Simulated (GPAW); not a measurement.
Consider TaS2 (R-3m).

```xyz
3
Lattice="1.6600 0.9584 6.0967 -1.6600 0.9584 6.0967 0.0000 -1.9168 6.0967" Properties=species:S:1:pos:R:3 pbc="T T T"
Ta    0.0000    0.0000    0.0000
S     0.0000    0.0000   13.7175
S     0.0000    0.0000    4.5725
```

Absorber: atom 2, with 3 Ta at 2.45 Å (pyramidal, site symmetry 3m). Method: GPAW, LDA, excited-electron core hole (neutral cell), 9-atom cell with 5.8 Å between holes, 5×5×4 k points, dipole transitions, Gaussian full width 0.9 eV up to 4 eV, rising linearly to 3.5 eV at 25 eV, without spin-orbit coupling.

The database entry behind the starting cell has ideal inner coordinates that were not refined, so it need not match the best structure at ambient conditions.

Question: What does the S K edge look like?

Main maxima up to 24 eV above the zero (height): 1.1 eV (1.10), 3.6 eV (1.79), 6.4 eV (1.17), 9.8 eV (1.40), 16.6 eV (0.91) and 21.6 eV (0.94). A K edge sees empty p states; the first features are S p mixed into the empty d states of the Ta neighbours, and the broad ones above probably into the cations' higher empty bands. The total-energy difference is 2473.55 eV. One term is added: -16.82 eV, since the hole is spin-paired here and a spin-polarised one costs that much less in the free atom (computed apart). The photon energy is then 2456.73 eV. The functional leaves an error in such absolute values: in the free atom LDA prices this hole 9.1 eV below PBE (computed apart), and PBE is itself good to a few eV.

The S K spectrum (energy from the lowest empty level; intensity scaled to a mean of 1 over the first 20 eV; polarised curves are means over the symmetry-equivalent atoms):

| E (eV) | isotropic | ε ⊥ c | ε ∥ c |
| --- | --- | --- | --- |
| -2.0 | 0.00 | 0.00 | 0.00 |
| -1.5 | 0.00 | 0.00 | 0.00 |
| -1.0 | 0.00 | 0.00 | 0.01 |
| -0.5 | 0.10 | 0.10 | 0.10 |
| 0.0 | 0.52 | 0.55 | 0.46 |
| 0.5 | 0.95 | 1.03 | 0.78 |
| 1.0 | 1.10 | 1.16 | 0.98 |
| 1.5 | 0.97 | 0.96 | 1.01 |
| 2.0 | 0.76 | 0.70 | 0.86 |
| 2.5 | 0.68 | 0.74 | 0.57 |
| 3.0 | 1.08 | 1.36 | 0.53 |
| 3.5 | 1.75 | 2.17 | 0.91 |
| 4.0 | 1.49 | 1.68 | 1.10 |
| 4.5 | 0.95 | 0.75 | 1.35 |
| 5.0 | 0.85 | 0.47 | 1.60 |
| 5.5 | 0.86 | 0.54 | 1.50 |
| 6.0 | 1.06 | 0.81 | 1.56 |
| 6.5 | 1.16 | 1.02 | 1.44 |
| 7.0 | 0.99 | 0.95 | 1.08 |
| 7.5 | 0.91 | 0.86 | 1.01 |
| 8.0 | 1.09 | 1.00 | 1.27 |
| 8.5 | 1.28 | 1.18 | 1.48 |
| 9.0 | 1.35 | 1.30 | 1.47 |
| 9.5 | 1.39 | 1.41 | 1.34 |
| 10.0 | 1.39 | 1.49 | 1.20 |
| 10.5 | 1.33 | 1.46 | 1.08 |
| 11.0 | 1.24 | 1.36 | 0.99 |
| 11.5 | 1.13 | 1.23 | 0.94 |
| 12.0 | 1.02 | 1.09 | 0.89 |
| 12.5 | 0.90 | 0.95 | 0.82 |
| 13.0 | 0.79 | 0.83 | 0.72 |
| 13.5 | 0.71 | 0.75 | 0.64 |
| 14.0 | 0.68 | 0.71 | 0.62 |
| 14.5 | 0.69 | 0.71 | 0.66 |
| 15.0 | 0.75 | 0.75 | 0.75 |
| 15.5 | 0.82 | 0.81 | 0.84 |
| 16.0 | 0.88 | 0.87 | 0.90 |
| 16.5 | 0.91 | 0.92 | 0.90 |
| 17.0 | 0.91 | 0.93 | 0.85 |
| 17.5 | 0.88 | 0.92 | 0.79 |
| 18.0 | 0.86 | 0.90 | 0.78 |
| 18.5 | 0.86 | 0.88 | 0.81 |
| 19.0 | 0.87 | 0.87 | 0.87 |
| 19.5 | 0.89 | 0.87 | 0.92 |
| 20.0 | 0.91 | 0.88 | 0.96 |
| 20.5 | 0.92 | 0.89 | 0.98 |
| 21.0 | 0.93 | 0.91 | 0.99 |
| 21.5 | 0.94 | 0.93 | 0.97 |
| 22.0 | 0.94 | 0.94 | 0.93 |
| 22.5 | 0.92 | 0.94 | 0.87 |
| 23.0 | 0.88 | 0.93 | 0.79 |
| 23.5 | 0.83 | 0.90 | 0.71 |
| 24.0 | 0.78 | 0.85 | 0.64 |
| 24.5 | 0.73 | 0.80 | 0.59 |
| 25.0 | 0.69 | 0.75 | 0.57 |
| 25.5 | 0.67 | 0.72 | 0.58 |
| 26.0 | 0.67 | 0.71 | 0.60 |
| 26.5 | 0.68 | 0.71 | 0.63 |
| 27.0 | 0.71 | 0.73 | 0.67 |
| 27.5 | 0.74 | 0.75 | 0.72 |
| 28.0 | 0.77 | 0.77 | 0.76 |
| 28.5 | 0.80 | 0.79 | 0.81 |
| 29.0 | 0.83 | 0.81 | 0.85 |
| 29.5 | 0.86 | 0.83 | 0.91 |
| 30.0 | 0.89 | 0.85 | 0.97 |
| 30.5 | 0.92 | 0.86 | 1.04 |
| 31.0 | 0.96 | 0.87 | 1.13 |
| 31.5 | 1.00 | 0.88 | 1.23 |
| 32.0 | 1.04 | 0.90 | 1.32 |

The primitive cell holds an odd number of electrons, so a spin-paired run has to come out metallic; that is right for a metal, but some such compounds are magnetic or distorted insulators. The holes are only 5.8 Å apart, so the shape is probably not converged with cell size; no larger cell was run here. The mesh is coarse (0.26 Å⁻¹ between points), so small maxima may be mesh ripples. The structure is a published determination, not relaxed.

Run times and hardware (GPAW, LDA, TaS2, cutoff 430 eV), all on 4 MPI ranks of Intel Xeon 6975P-C (Granite Rapids), shared host:

| run | atoms | k-mesh | spectrum's k-mesh | empty bands | core hole | wall time |
| --- | --- | --- | --- | --- | --- | --- |
| SCF | 3 | 9×9×9 | – | – | – | 28 s |
| core-level spectrum | 9 | 4×4×4 | 5×5×4 | 122 | XCH | 83 s |

[Banner, clock and machine lines of the logs are left out without a mark of their own.]

[Logs are printed without paths, hosts, clocks, repeated set-up lines and the standing remarks that a program may print on its own settings, such as how far it seeks lower states.]

[Hosts, paths, dates, database ids (printed as entryN), source tags and the programs' standing remarks are cut or masked in the printed files.]

[Lists of maxima count a maximum above −3 eV only where it reaches 4 % of the highest in the window and stands out from its surroundings by 2 % of it (1.5 % where it reaches 55 %); shoulders and weaker maxima are passed over, and of the rest the first, up to two pre-edge ones and the few strongest are named.]
